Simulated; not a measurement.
# H_i (+1) in SrAl₂S₄ (Cccm): what the highest mode of the displaced atoms depends on

How far must the settings be pushed before the highest mode of the displaced atoms of H_i (+1) in SrAl₂S₄ (Cccm) settles, and what does each step cost?

Plane-wave PAW DFT at the zone centre of each supercell. After a relaxation a few atoms at the defect (those nearest to its light atom or its centre) are displaced, the others held, and the harmonic modes are solved. Times come from shared hosts of several kinds and count the displaced-atom runs alone. These are calculated values, not measurements.

The space group named is that of the starting entry; the relaxed host can have a higher one. Starting site of the defect: antibonding, by S. In the base set-up the atom that carries the highest mode (H) ends with S at 1.38, S at 2.66, Sr at 2.81, Al at 2.95, Al at 3.02 and S at 3.09 Å as nearest neighbours. The structures are local minima reached from one kind of start; other sites or distortions can lie lower, and none is compared here.

## Step 1: Size of the cell

Images of the defect overlap, and the zone centre samples the host's bands coarsely; both fade as cells grow, though unevenly, since the sampling depends on the cell's shape. All at PBEsol, 420 eV.

| host atoms (repeat) | highest modes (cm⁻¹) | highest lies on | atoms displaced | wall time × threads | note |
| --- | --- | --- | --- | --- | --- |
| 56 (11.8 Å) | 2351, 637, 489 | H57, share 0.97 | 7 | 1.8 min × 4 |  |
| 84 (10.4 Å) | 2306, 652, 500 | H85, share 0.97 | 5 | 3.1 min × 4 |  |
| 126 (10.4 Å) | 2262, 668, 513 | H127, share 0.97 | 5 | 13 min × 4 |  |

Over cells of 56 to 126 atoms the highest mode of the displaced atoms lies between 2262 and 2351 cm⁻¹, ends at 2262 and is still moving by 44 cm⁻¹ between the last two steps.

## Step 2: Plane-wave cutoff

The host’s cell is kept, and all else is run anew at each cutoff; differences of energies settle sooner than total energies. 56 host atoms, PBEsol.

| cutoff (eV) | highest modes (cm⁻¹) | highest lies on | atoms displaced | wall time × threads | note |
| --- | --- | --- | --- | --- | --- |
| 280 | 2341, 635, 490 | H57, share 0.97 | 7 | 89 s × 4 |  |
| 340 | 2350, 638, 489 | H57, share 0.97 | 7 | 2.1 min × 4 |  |
| 420 | 2351, 637, 489 | H57, share 0.97 | 7 | 1.8 min × 4 |  |
| 520 | 2352, 637, 489 | H57, share 0.97 | 7 | 2.6 min × 4 |  |
| 700 | 2353, 637, 489 | H57, share 0.97 | 7 | 4.2 min × 4 |  |

Against the cutoff it is within about 10 cm⁻¹ of the last value from 340 eV on. The lowest cutoff compared, 280 eV, is off by 12 cm⁻¹.

## Step 3: Functional

Each functional has its own host cell and relaxed structures. 56 host atoms.

| functional | highest modes (cm⁻¹) | highest lies on | atoms displaced | wall time × threads | note |
| --- | --- | --- | --- | --- | --- |
| LDA | 2212, 683, 513 | H57, share 0.97 | 5 | 2.4 min × 4 |  |
| PBEsol | 2351, 637, 489 | H57, share 0.97 | 7 | 1.8 min × 4 |  |

The functionals span 140 cm⁻¹, from LDA (2212) to PBEsol (2351).

## Step 4: Number of displaced atoms

A local mode needs only the atoms that take part in it. 56 host atoms, PBEsol.

| asked for | highest modes (cm⁻¹) | highest lies on | atoms displaced | wall time × threads | note |
| --- | --- | --- | --- | --- | --- |
| 1 | 2314, 626, 464 | H57, share 1.00 | 1 | 17 s × 4 |  |
| 2 | 2351, 633, 471 | H57, share 0.97 | 2 | 30 s × 4 |  |
| 4 | 2351, 633, 472 | H57, share 0.97 | 4 | 57 s × 4 |  |
| 7 | 2351, 637, 489 | H57, share 0.97 | 7 | 1.8 min × 4 |  |
| 8 | 2351, 637, 489 | H57, share 0.97 | 8 | 1.8 min × 4 |  |
| 14 | 2351, 640, 507 | H57, share 0.97 | 14 | 3.1 min × 4 |  |

Against the number of displaced atoms the highest mode is within about 10 cm⁻¹ of the last value from 2 atoms on. The lower modes can settle later.

## Step 5: Results

```json
{
  "highest mode of the displaced atoms, largest cell compared (126 atoms, PBEsol)": "2262 cm⁻¹",
  "spread over the cutoffs": "12 cm⁻¹",
  "spread over these functionals": "140 cm⁻¹"
}
```

Among the rows shown, the highest mode of the displaced atoms spans, largest first: the local or semilocal functional (140 cm⁻¹), the cell (size and shape) (90 cm⁻¹), the number of displaced atoms (38 cm⁻¹) and the cutoff (12 cm⁻¹). Each range rests on a few rows, one of which can set it, so near ranges are not ranked by this. Harmonic modes with the far atoms held. The modes aren't set against the host's spectrum here; a mode inside it is discrete only because the far atoms are held. The number of displaced atoms differs between some rows, which moves the lower modes more than the highest.

Wall times in the study that this comes from, which may hold more runs than are used here, on shared hosts:

| run | level | formula | atoms | charge | k-mesh | cutoff | hardware | runs | wall time |
| --- | --- | --- | --- | --- | --- | --- | --- | --- | --- |
| relaxation of atoms | LDA | Sr8Al16HS32; SrAl2S4 | 28 to 57 | 0 to +1 | 1×1×1 to 1×1×2 | 420 eV | 4 threads of Arm Neoverse V1 | 2 | 6.6 to 68 s each |
| write-host-input (post-processing) | LDA | SrAl2S4 | 14 | 0 | – | – | 4 threads of Arm Neoverse V1 | 2 | 0.52 to 0.59 s each |
| SCF | LDA | Sr8Al16HS32; SrAl2S4 | 28 to 57 | 0 to +1 | 1×1×1 to 1×1×2 | 420 eV | 4 threads of Arm Neoverse V1 | 2 | 4.8 to 11 s each |
| SCF | LDA, spin-polarised | Sr8Al16HS32 | 57 | 0 | 1×1×1 | 420 eV | 4 threads of Arm Neoverse V1 | 1 | 23 s |
| SCF and bands | LDA | SrAl2S4 | 14 | 0 | 6×6×3 | 420 eV | 4 threads of Arm Neoverse V1 | 1 | 41 s |
| place-levels (post-processing) | LDA | Sr8Al16HS32 | 57 | 0 | – | – | 4 threads of Arm Neoverse V1 | 1 | 0.18 s |
| phonons of some atoms, from a saved state | LDA | Sr8Al16HS32 | 57 | +1 | 1×1×1 | 420 eV | 4 threads of Arm Neoverse V1 | 1 | 2.4 min |
| DFPT phonons | PBEsol | SrAl2S4 | 14 | 0 | 5×5×3 | 420 eV | 8 threads of Arm Neoverse V2 | 1 | 3.8 min |
| cell relaxation | LDA | SrAl2S4 | 14 | 0 | 6×6×3 | 420 eV | 4 threads of Intel Xeon 6975P-C (Granite Rapids) | 1 | 20 s |
| SCF | LDA | SrAl2S4 | 14 to 56 | 0 | 1×1×1 to 6×6×3 | 420 eV | 4 threads of Intel Xeon 6975P-C (Granite Rapids) | 2 | 2.8 to 3.1 s each |
| relaxation of atoms | LDA | SrAl2S4 | 56 | 0 | 1×1×1 | 420 eV | 4 threads of Intel Xeon 6975P-C (Granite Rapids) | 1 | 12 s |
| relaxation of atoms | PBEsol | Sr8Al16HS32; SrAl2S4 | 28 to 57 | 0 to +1 | 1×1×1 to 1×1×2 | 420 eV | 4 threads of AMD EPYC 9R45 (Zen 5) | 2 | 2.9 to 34 s each |
| SCF, from a saved state | PBEsol | Sr8Al16HS32 | 57 | +1 | 1×1×1 | 420 eV | 4 threads of AMD EPYC 9R45 (Zen 5) | 1 | 2.8 s |
| SCF, from a saved state | PBEsol, spin-polarised | Sr8Al16HS32 | 57 | 0 | 1×1×1 | 420 eV | 4 threads of AMD EPYC 9R45 (Zen 5) | 1 | 8.2 s |
| write-host-input (post-processing) | PBEsol | SrAl2S4 | 14 | 0 | – | – | 4 threads of AMD EPYC 9R45 (Zen 5) | 1 | 0.29 s |
| SCF | PBEsol | SrAl2S4 | 28 | 0 | 1×1×2 | 420 eV | 4 threads of AMD EPYC 9R45 (Zen 5) | 1 | 1.9 s |
| SCF and bands | PBEsol | SrAl2S4 | 14 | 0 | 6×6×3 | 420 eV | 4 threads of AMD EPYC 9R45 (Zen 5) | 1 | 16 s |
| place-levels (post-processing) | PBEsol | Sr8Al16HS32 | 57 | 0 | – | – | 4 threads of AMD EPYC 9R45 (Zen 5) | 1 | 0.1 s |
| phonons of some atoms, from a saved state | PBEsol | Sr8Al16HS32 | 57 | +1 | 1×1×1 | 420 eV | 4 threads of AMD EPYC 9R45 (Zen 5) | 5 | 17 s to 3.1 min each |
| cell relaxation | PBEsol | SrAl2S4 | 14 | 0 | 6×6×3 | 420 eV | 4 threads of Arm Neoverse V2 | 1 | 39 s |
| SCF | PBEsol | SrAl2S4 | 14 to 56 | 0 | 1×1×1 to 6×6×3 | 420 eV | 4 threads of Arm Neoverse V1 | 2 | 5.3 to 5.6 s each |
| relaxation of atoms | PBEsol | SrAl2S4 | 56 | 0 | 1×1×1 | 420 eV | 4 threads of Arm Neoverse V1 | 1 | 26 s |
| SCF | PBEsol | SrAl2S4 | 14 to 56 | 0 | 1×1×1 to 6×6×3 | 280 eV to 340 eV | 4 threads of Intel Xeon Platinum 8488C (Sapphire Rapids) | 6 | 1.9 to 3.1 s each |
| relaxation of atoms | PBEsol | SrAl2S4; Sr8Al16HS32; Sr18Al36HS72 | 14 to 127 | 0 to +1 | 1×1×1 to 3×3×1 | 280 eV to 420 eV | 4 threads of Intel Xeon Platinum 8488C (Sapphire Rapids) | 10 | 2.7 s to 5.7 min each |
| write-host-input (post-processing) | PBEsol | SrAl2S4 | 14 | 0 | – | – | 4 threads of Intel Xeon Platinum 8488C (Sapphire Rapids) | 5 | 0.44 to 0.76 s each |
| SCF, from a saved state | PBEsol | Sr8Al16HS32; Sr18Al36HS72 | 57 to 127 | +1 | 1×1×1 | 280 eV to 420 eV | 4 threads of Intel Xeon Platinum 8488C (Sapphire Rapids) | 3 | 2.6 to 33 s each |
| SCF, from a saved state | PBEsol, spin-polarised | Sr8Al16HS32; Sr18Al36HS72 | 57 to 127 | 0 | 1×1×1 | 280 eV to 420 eV | 4 threads of Intel Xeon Platinum 8488C (Sapphire Rapids) | 3 | 8.1 s to 1.7 min each |
| SCF and bands | PBEsol | SrAl2S4 | 14 | 0 | 3×3×1 to 6×6×3 | 280 eV to 420 eV | 4 threads of Intel Xeon Platinum 8488C (Sapphire Rapids) | 3 | 17 to 36 s each |
| phonons of some atoms, from a saved state | PBEsol | Sr8Al16HS32; Sr18Al36HS72 | 57 to 127 | +1 | 1×1×1 | 280 eV to 420 eV | 4 threads of Intel Xeon Platinum 8488C (Sapphire Rapids) | 3 | 89 s to 13 min each |
| SCF | PBEsol | SrAl2S4 | 14 to 126 | 0 | 1×1×1 to 6×6×3 | 420 eV to 520 eV | 4 threads of Intel Xeon 6975P-C (Granite Rapids) | 9 | 2.1 to 13 s each |
| relaxation of atoms | PBEsol | SrAl2S4; Sr12Al24HS48; Sr8Al16HS32 | 28 to 126 | 0 to +1 | 1×1×1 to 1×1×2 | 420 eV to 520 eV | 4 threads of Intel Xeon 6975P-C (Granite Rapids) | 11 | 3.3 to 93 s each |
| SCF, from a saved state | PBEsol | Sr12Al24HS48; Sr8Al16HS32 | 57 to 85 | +1 | 1×1×1 | 420 eV to 520 eV | 4 threads of Intel Xeon 6975P-C (Granite Rapids) | 3 | 3.1 to 6.2 s each |
| SCF, from a saved state | PBEsol, spin-polarised | Sr12Al24HS48; Sr8Al16HS32 | 57 to 85 | 0 | 1×1×1 | 420 eV to 520 eV | 4 threads of Intel Xeon 6975P-C (Granite Rapids) | 3 | 9.2 to 20 s each |
| write-host-input (post-processing) | PBEsol | SrAl2S4 | 14 | 0 | – | – | 4 threads of Intel Xeon 6975P-C (Granite Rapids) | 5 | 0.32 to 0.39 s each |
| SCF and bands | PBEsol | SrAl2S4 | 14 | 0 | 6×6×3 | 420 eV to 520 eV | 4 threads of Intel Xeon 6975P-C (Granite Rapids) | 3 | 21 to 31 s each |
| place-levels (post-processing) | PBEsol | Sr12Al24HS48; Sr8Al16HS32 | 57 to 85 | 0 | – | – | 4 threads of Intel Xeon 6975P-C (Granite Rapids) | 3 | 0.11 to 0.13 s each |
| phonons of some atoms, from a saved state | PBEsol | Sr12Al24HS48; Sr8Al16HS32 | 57 to 85 | +1 | 1×1×1 | 420 eV to 520 eV | 4 threads of Intel Xeon 6975P-C (Granite Rapids) | 3 | 1.8 to 3.1 min each |
| place-levels (post-processing) | PBEsol | Sr8Al16HS32; Sr18Al36HS72 | 57 to 127 | 0 | – | – | 4 threads of Intel Xeon Platinum 8488C (Sapphire Rapids) | 2 | 0.14 to 0.23 s each |
| SCF | PBEsol | SrAl2S4 | 14 to 56 | 0 | 1×1×1 to 6×6×3 | 700 eV | 4 threads of Intel Xeon Platinum 8559C (Emerald Rapids) | 3 | 4.7 to 6.2 s each |
| relaxation of atoms | PBEsol | SrAl2S4; Sr8Al16HS32 | 28 to 57 | 0 to +1 | 1×1×1 to 1×1×2 | 700 eV | 4 threads of Intel Xeon Platinum 8559C (Emerald Rapids) | 4 | 7.5 to 86 s each |
| write-host-input (post-processing) | PBEsol | SrAl2S4 | 14 | 0 | – | – | 4 threads of Intel Xeon Platinum 8559C (Emerald Rapids) | 2 | 0.4 to 0.45 s each |
| SCF, from a saved state | PBEsol | Sr8Al16HS32 | 57 | +1 | 1×1×1 | 700 eV | 4 threads of Intel Xeon Platinum 8559C (Emerald Rapids) | 1 | 6.9 s |
| SCF, from a saved state | PBEsol, spin-polarised | Sr8Al16HS32 | 57 | 0 | 1×1×1 | 700 eV | 4 threads of Intel Xeon Platinum 8559C (Emerald Rapids) | 1 | 23 s |
| SCF and bands | PBEsol | SrAl2S4 | 14 | 0 | 6×6×3 | 700 eV | 4 threads of Intel Xeon Platinum 8559C (Emerald Rapids) | 1 | 47 s |
| place-levels (post-processing) | PBEsol | Sr8Al16HS32 | 57 | 0 | – | – | 4 threads of Intel Xeon Platinum 8559C (Emerald Rapids) | 1 | 0.13 s |
| phonons of some atoms, from a saved state | PBEsol | Sr8Al16HS32 | 57 | +1 | 1×1×1 | 700 eV | 4 threads of Intel Xeon Platinum 8559C (Emerald Rapids) | 1 | 4.2 min |

Each time is that of one step. Some steps read the files of earlier runs, which need not all be listed here.

[Logs are printed without paths, hosts, clocks, repeated set-up lines and the standing remarks that a program may print on its own settings, such as how far it seeks lower states.]

[Hosts, paths, dates, database ids (printed as entryN), source tags and the programs' standing remarks are cut or masked in the printed files.]
